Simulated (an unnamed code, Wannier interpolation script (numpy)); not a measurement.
# Strain and the Hall conductivities of CuPd

Aim: follow the Hall conductivities of CuPd as the cell is strained.

Method: LDA, plane waves, spinors with spin–orbit coupling; Wannier interpolation on the unnamed code's states.

This is a report of a sequence of runs, with most program output left out.

The database entry behind the starting cell differs from later determinations by our own check (about 0.35 % long), so it need not match the best structure at ambient conditions.

**1. Set-up**

It takes space group Pm-3m (No. 221, cubic). Conventional cell: a = 2.988 Å, b = 2.988 Å, c = 2.988 Å, α = 90.00°, β = 90.00°, γ = 90.00°. Nearest to Cu lie 8 Pd at 2.59 Å. Nearest to Pd lie 8 Cu at 2.59 Å. Farther neighbours are not listed.

The cell is taken from the Crystallography Open Database. 

**2. Self-consistent run, the unnamed code**

Without spin–orbit coupling the spin Hall conductivity of a non-magnetic crystal vanishes, so the run uses two-component states. It also sets the energy scale for the windows of the Wannier step. A path through the zone is solved too, as a test for the model.

Contents of input.yaml:

```yaml
crystal:
  lattice:
    - [2.988, 0.0, 0.0]
    - [0.0, 2.988, 0.0]
    - [0.0, 0.0, 2.988]
  atoms:
    - { symbol: Cu, position: [0.0, 0.0, 0.0] }
    - { symbol: Pd, position: [0.5, 0.5, 0.5] }
kpoints:
  mp_grid: { grid: [7, 7, 7] }
  band_path:
    path:
      - [0.0, 0.0, 0.0]
      - [0.0, 0.5, 0.0]
      - [0.5, 0.5, 0.0]
      - [0.0, 0.0, 0.0]
      - [0.5, 0.5, 0.5]
      - [0.0, 0.5, 0.0]
    npoints: 15
scf:
  occupations: { method: fermi_dirac, width: 0.05 }
  n_extra_bands: 17
  max_iter: 120
hamiltonian:
  xc: lda
magnetization:
  noncollinear: true
  spin_orbit: true
output:
  write_bands: true
  eigenvalues: true
checkpoint:
  write: ck
```

Started as:

```bash
dft run input.yaml --threads 2 --pin off --max-ram 5120MiB --backend cpu --events-out ev --progress --plain --runs-dir out
```

Elapsed: 8.3 s, on 2 threads of Arm Neoverse V2, shared host; peak memory 0.42 GiB; 16 s of CPU time.

Read from the output:

| Item | Value |
| --- | --- |
| Fermi energy | 17.54 eV |

The run, held to time reversal, converged; its Fermi energy lies at 17.54 eV on this program's zero.

**3. The Wannier set**

The dense sums are done on a tight-binding model made from this coarse mesh. The frozen window covers the Fermi energy, where the model has to be best; the outer window reaches high to give the trial orbitals states to project on.

Trial orbitals: Cu 4s, Cu 4p, Cu 3d, Pd 5s, Pd 5p and Pd 4d (36 spinor functions). The windows are counted from the Fermi energy of the run before: outer to 44.2 eV above it, frozen to 3.0 eV.

input.yaml, the sections that differ from step 2:

```yaml
kpoints:
  mp_grid: { grid: [7, 7, 7] }
checkpoint:
  read: ck
output:
  wannier:
    kmesh: [5, 5, 5]
    projections:
      - { species: Cu, l: s, shell: 4 }
      - { species: Cu, l: p, shell: 4 }
      - { species: Cu, l: d, shell: 3 }
      - { species: Pd, l: s, shell: 5 }
      - { species: Pd, l: p, shell: 5 }
      - { species: Pd, l: d, shell: 4 }
    seedname: w
    disentanglement: { window: [9.59, 61.77], frozen_window: [9.59, 20.54] }
# crystal, scf, hamiltonian, magnetization: as in step 2
```

Wall time 20 s (2 threads); peak memory 0.87 GiB.

The run warns that some states missed the solver's threshold; the test on the path below shows whether that reached the model.

The run wrote the overlaps, projections and energies for the next step.

**4. Berry-phase sums**

The spin Berry curvature peaks sharply where spin–orbit coupling splits states near the Fermi energy, so the sum is repeated on finer meshes, and a temperature smooths the occupation step.

A script picks the subspace from the projections, lowers the spread by a short descent, and takes spin and orbital operators from the orthonormalised projections. Pairs of states closer than 0.02 eV are damped in the spin and orbital sums (the key broadening serves the optics alone). Meshes are rounded to multiples of the Wannier mesh, and the results are averaged over the point group, which imposes its zeros and equalities. The tops of the windows are set anew from the energies on the Wannier mesh. 

Contents of berry.in:

```
seed = w
model = projections
fermi_energy = 17.53835
temperature = 100
threads = 2
electrons = 21
meshes = 20 20 20  45 45 45  70 70 70
reduce_mesh = true
outer_window = 9.59 61.59
frozen_window = 9.59 20.54
subspace_iterations = 15
spread_steps = 150
start = atomic
broadening = 0.2
bands_file = bands.tsv
path = 0 0 0  0 0.5 0  0.5 0.5 0  0 0 0  0.5 0.5 0.5  0 0.5 0
check_window = 1.5
```

Started as:

```bash
python berry.py berry.in
```

The job ended after 50 s (2 threads; peak memory 0.57 GiB).

The model follows the run's bands within 1.5 eV of the Fermi energy to 16 meV r.m.s. and 90 meV at worst, inside the 50 and 400 meV that were set as limits.

On the meshes from coarse to fine the spin Hall component z:xy at 100 K reads 648, 730 and 675 (hbar/e) S/cm. The last step changes it by about 8 %.

T = 100 K, mesh [70, 70, 70]. Spin Hall conductivity, z:xy = x:yz = y:zx against shift of the Fermi energy, zero at the neutral filling:

shift of the Fermi energy (eV), spin Hall conductivity, z:xy = x:yz = y:zx ((hbar/e) S/cm) and a bar from the least value:
```
    -1.50       -217 #
    -1.35       -272 
    -1.20        207 #########
    -1.05       1158 ##########################
    -0.95       1378 ##############################
    -0.80       1013 #######################
    -0.65        601 ################
    -0.50        594 ################
    -0.35        945 ######################
    -0.20        978 #######################
    -0.05        710 ##################
     0.00        675 #################
     0.05        506 ##############
     0.20        300 ##########
     0.35        239 #########
     0.50        197 #########
     0.65        165 ########
     0.80        132 #######
     0.95         68 ######
     1.05         44 ######
     1.20         56 ######
     1.35         53 ######
     1.50         50 ######
```

**5. The state with spin–orbit coupling, the unnamed code**

The cell is changed (volume strain +0.060, counted from the unstrained cell), and the chain is run anew.

The cell differs from the one that the last finished run ended in (a 2.988 → 3.047 Å, b 2.988 → 3.047 Å, c 2.988 → 3.047 Å).

input.yaml, the sections that differ from step 3:

```yaml
crystal:
  lattice:
    - [3.04660311, 0.0, 0.0]
    - [0.0, 3.04660311, 0.0]
    - [0.0, 0.0, 3.04660311]
  atoms:
    - { symbol: Cu, position: [0.0, 0.0, 0.0] }
    - { symbol: Pd, position: [0.5, 0.5, 0.5] }
kpoints:
  mp_grid: { grid: [7, 7, 7] }
  band_path:
    path:
      - [0.0, 0.0, 0.0]
      - [0.0, 0.5, 0.0]
      - [0.5, 0.5, 0.0]
      - [0.0, 0.0, 0.0]
      - [0.5, 0.5, 0.5]
      - [0.0, 0.5, 0.0]
    npoints: 15
output:
  write_bands: true
  eigenvalues: true
checkpoint:
  write: ck
# scf, hamiltonian, magnetization: as in step 3
```

Started as:

```bash
dft run input.yaml --threads 2 --pin off --max-ram 5120MiB --backend cpu --events-out ev --progress --plain --runs-dir out
```

Elapsed: 9.4 s, on 2 threads; peak memory 0.43 GiB.

This step gave:

```yaml
fermi_energy: 16.19 eV
```

The run, held to time reversal, converged; its Fermi energy lies at 16.19 eV on this program's zero.

**6. Wannier functions**

The Wannier step is made anew for this run.

Trial orbitals: Cu 4s, Cu 4p, Cu 3d, Pd 5s, Pd 5p and Pd 4d (36 spinor functions). The windows are counted from the Fermi energy of the run before: outer to 42.5 eV above it, frozen to 3.0 eV.

input.yaml, the sections that differ from step 5:

```yaml
kpoints:
  mp_grid: { grid: [7, 7, 7] }
checkpoint:
  read: ck
output:
  wannier:
    kmesh: [5, 5, 5]
    projections:
      - { species: Cu, l: s, shell: 4 }
      - { species: Cu, l: p, shell: 4 }
      - { species: Cu, l: d, shell: 3 }
      - { species: Pd, l: s, shell: 5 }
      - { species: Pd, l: p, shell: 5 }
      - { species: Pd, l: d, shell: 4 }
    seedname: w
    disentanglement: { window: [8.65, 58.74], frozen_window: [8.65, 19.19] }
# crystal, scf, hamiltonian, magnetization: as in step 5
```

The job ended after 21 s (2 threads; peak memory 0.89 GiB).

The run warns that some states missed the solver's threshold; the test on the path below shows whether that reached the model.

The run wrote the overlaps, projections and energies for the next step.

**7. Sums over the zone**

The script again builds its own model from the overlaps and sums it.

Contents of berry.in:

```
seed = w
model = projections
fermi_energy = 16.19402
temperature = 100
threads = 2
electrons = 21
meshes = 20 20 20  45 45 45  70 70 70
reduce_mesh = true
outer_window = 8.65 58.68
frozen_window = 8.65 19.19
subspace_iterations = 15
spread_steps = 150
start = atomic
l_leaves_out = 2 5  # p shells of the metals
broadening = 0.1
bands_file = bands.tsv
path = 0 0 0  0 0.5 0  0.5 0.5 0  0 0 0  0.5 0.5 0.5  0 0.5 0
check_window = 1.5
```

Started as:

```bash
python berry.py berry.in
```

Elapsed: 49 s, on 2 threads; peak memory 0.57 GiB.

The model follows the run's bands within 1.5 eV of the Fermi energy to 15 meV r.m.s. and 90 meV at worst, inside the 50 and 400 meV that were set as limits.

On the meshes from coarse to fine the spin Hall component z:xy at 100 K reads 616, 616 and 622 (hbar/e) S/cm. The last step changes it by under 1 %, so at the Fermi energy the sum has settled for this model.

**8. The state with spin–orbit coupling, the unnamed code**

The cell is changed (volume strain +0.030, counted from the unstrained cell), and the chain is run anew.

The cell differs from the one that the last finished run ended in (a 3.047 → 3.018 Å, b 3.047 → 3.018 Å, c 3.047 → 3.018 Å).

input.yaml, the sections that differ from step 6:

```yaml
crystal:
  lattice:
    - [3.01758608, 0.0, 0.0]
    - [0.0, 3.01758608, 0.0]
    - [0.0, 0.0, 3.01758608]
  atoms:
    - { symbol: Cu, position: [0.0, 0.0, 0.0] }
    - { symbol: Pd, position: [0.5, 0.5, 0.5] }
kpoints:
  mp_grid: { grid: [7, 7, 7] }
  band_path:
    path:
      - [0.0, 0.0, 0.0]
      - [0.0, 0.5, 0.0]
      - [0.5, 0.5, 0.0]
      - [0.0, 0.0, 0.0]
      - [0.5, 0.5, 0.5]
      - [0.0, 0.5, 0.0]
    npoints: 15
output:
  write_bands: true
  eigenvalues: true
checkpoint:
  write: ck
# scf, hamiltonian, magnetization: as in step 6
```

Started as:

```bash
dft run input.yaml --threads 2 --pin off --max-ram 5120MiB --backend cpu --events-out ev --progress --plain --runs-dir out
```

The job ended after 9.1 s (2 threads; peak memory 0.43 GiB).

Numbers from this step:

```
Fermi energy : 16.85 eV
```

The run, held to time reversal, converged; its Fermi energy lies at 16.85 eV on this program's zero.

**9. Wannier functions**

Trial orbitals: Cu 4s, Cu 4p, Cu 3d, Pd 5s, Pd 5p and Pd 4d (36 spinor functions). The windows are counted from the Fermi energy of the run before: outer to 43.4 eV above it, frozen to 3.0 eV.

input.yaml, the sections that differ from step 8:

```yaml
kpoints:
  mp_grid: { grid: [7, 7, 7] }
checkpoint:
  read: ck
output:
  wannier:
    kmesh: [5, 5, 5]
    projections:
      - { species: Cu, l: s, shell: 4 }
      - { species: Cu, l: p, shell: 4 }
      - { species: Cu, l: d, shell: 3 }
      - { species: Pd, l: s, shell: 5 }
      - { species: Pd, l: p, shell: 5 }
      - { species: Pd, l: d, shell: 4 }
    seedname: w
    disentanglement: { window: [9.1, 60.22], frozen_window: [9.1, 19.85] }
# crystal, scf, hamiltonian, magnetization: as in step 8
```

The job ended after 21 s (2 threads; peak memory 0.89 GiB).

The run warns that some states missed the solver's threshold; the test on the path below shows whether that reached the model.

The run wrote the overlaps, projections and energies for the next step.

**10. Interpolation on dense meshes**

Contents of berry.in:

```
seed = w
model = projections
fermi_energy = 16.84824
temperature = 100
threads = 2
electrons = 21
meshes = 20 20 20  45 45 45  70 70 70
reduce_mesh = true
outer_window = 9.1 60.14
frozen_window = 9.1 19.85
subspace_iterations = 15
spread_steps = 150
start = atomic
l_leaves_out = 2 5  # p shells of the metals
broadening = 0.2
bands_file = bands.tsv
path = 0 0 0  0 0.5 0  0.5 0.5 0  0 0 0  0.5 0.5 0.5  0 0.5 0
check_window = 1.5
```

Started as:

```bash
python berry.py berry.in
```

It took 50 s on 2 threads; peak memory 0.57 GiB.

The model follows the run's bands within 1.5 eV of the Fermi energy to 16 meV r.m.s. and 88 meV at worst, inside the 50 and 400 meV that were set as limits.

On the meshes from coarse to fine the spin Hall component z:xy at 100 K reads 609, 639 and 641 (hbar/e) S/cm. The last step changes it by under 1 %, so at the Fermi energy the sum has settled for this model.

**11. Trends**

| run | spin Hall conductivity ((hbar/e) S/cm) | miss along the path near the Fermi energy, r.m.s. (eV) | core-minutes |
| --- | --- | --- | --- |
| unstrained | 675 | 0.0164 | 2.6 |
| volume strain +0.060 | 622 | 0.0153 | 2.7 |
| volume strain +0.030 | 641 | 0.0156 | 2.7 |

The runs together, line z:xy. Table of spin Hall conductivity, z:xy by shift of the Fermi energy, zero at the neutral filling; values in (hbar/e) S/cm:

| shift of the Fermi energy (eV) | unstrained | volume strain +0.060 | volume strain +0.030 |
| --- | --- | --- | --- |
| -1.50 | -217 | 35.6 | -143 |
| -1.40 | -104 | -223 | -178 |
| -1.35 | -272 | -197 | -124 |
| -1.25 | -257 | -208 | -474 |
| -1.20 | 207 | -439 | -204 |
| -1.10 | 1207 | 288 | 803 |
| -1.00 | 1015 | 1252 | 1141 |
| -0.95 | 1378 | 1118 | 1063 |
| -0.85 | 1275 | 1564 | 1499 |
| -0.75 | 797 | 1178 | 965 |
| -0.70 | 650 | 907 | 762 |
| -0.60 | 514 | 665 | 624 |
| -0.55 | 554 | 619 | 560 |
| -0.45 | 707 | 694 | 688 |
| -0.35 | 945 | 953 | 952 |
| -0.30 | 946 | 999 | 966 |
| -0.20 | 978 | 1000 | 987 |
| -0.10 | 783 | 794 | 793 |
| -0.05 | 710 | 708 | 709 |
| 0.00 | 675 | 622 | 641 |
| 0.05 | 506 | 450 | 452 |
| 0.10 | 374 | 363 | 368 |
| 0.20 | 300 | 297 | 299 |
| 0.30 | 256 | 254 | 254 |
| 0.35 | 239 | 237 | 238 |
| 0.45 | 210 | 209 | 209 |
| 0.55 | 186 | 186 | 186 |
| 0.60 | 176 | 175 | 176 |
| 0.70 | 155 | 156 | 156 |
| 0.75 | 144 | 147 | 146 |
| 0.85 | 114 | 126 | 123 |
| 0.95 | 68.5 | 90.2 | 73.5 |
| 1.00 | 48.9 | 59.5 | 56.9 |
| 1.10 | 51.4 | 21.9 | 41.4 |
| 1.20 | 56.5 | 36.6 | 54 |
| 1.25 | 51.9 | 42 | 50.6 |
| 1.35 | 52.9 | 43.3 | 52 |
| 1.40 | 54.2 | 44.4 | 52.8 |
| 1.50 | 50.1 | 40.3 | 49.5 |

The three components z:xy, x:yz and y:zx, in (ħ/e) S/cm:

| run | z:xy | x:yz | y:zx |
| --- | --- | --- | --- |
| unstrained | 675 | 675 | 675 |
| volume strain +0.060 | 622 | 622 | 622 |
| volume strain +0.030 | 641 | 641 | 641 |

**12. Results**

| Item | Value |
| --- | --- |
| spin Hall conductivity z:xy, unstrained | 675 (hbar/e) S/cm |
| spin Hall conductivity z:xy, volume strain +0.060 | 622 (hbar/e) S/cm |
| spin Hall conductivity z:xy, volume strain +0.030 | 641 (hbar/e) S/cm |

**Reading.** The three components, equal by symmetry, span 622 to 675 (ħ/e) S/cm over the 3 runs whose values stand. Atoms moved with the cell and were not relaxed. The key l_leaves_out is set in some of the runs alone, so the orbital Hall values in their logs rest on different operators. Only the intrinsic part is computed; wherever there are carriers, scattering adds side-jump and skew parts of either sign.

[Logs and program files are shortened in this print: banners, set-up blocks, solver, clock and traceback lines can be left out without a mark of their own.]

[Logs are printed without paths, hosts, clocks, repeated set-up lines and the standing remarks that a program may print on its own settings, such as how far it seeks lower states.]

[Hosts, paths, dates, database ids (printed as entryN), source tags and the programs' standing remarks are cut or masked in the printed files.]

[Where a cell is said to come from a database of computed structures, the database is the Materials Project.]

[Lattice constants of own cells that a recipe calls measured were typed without a cited source.]
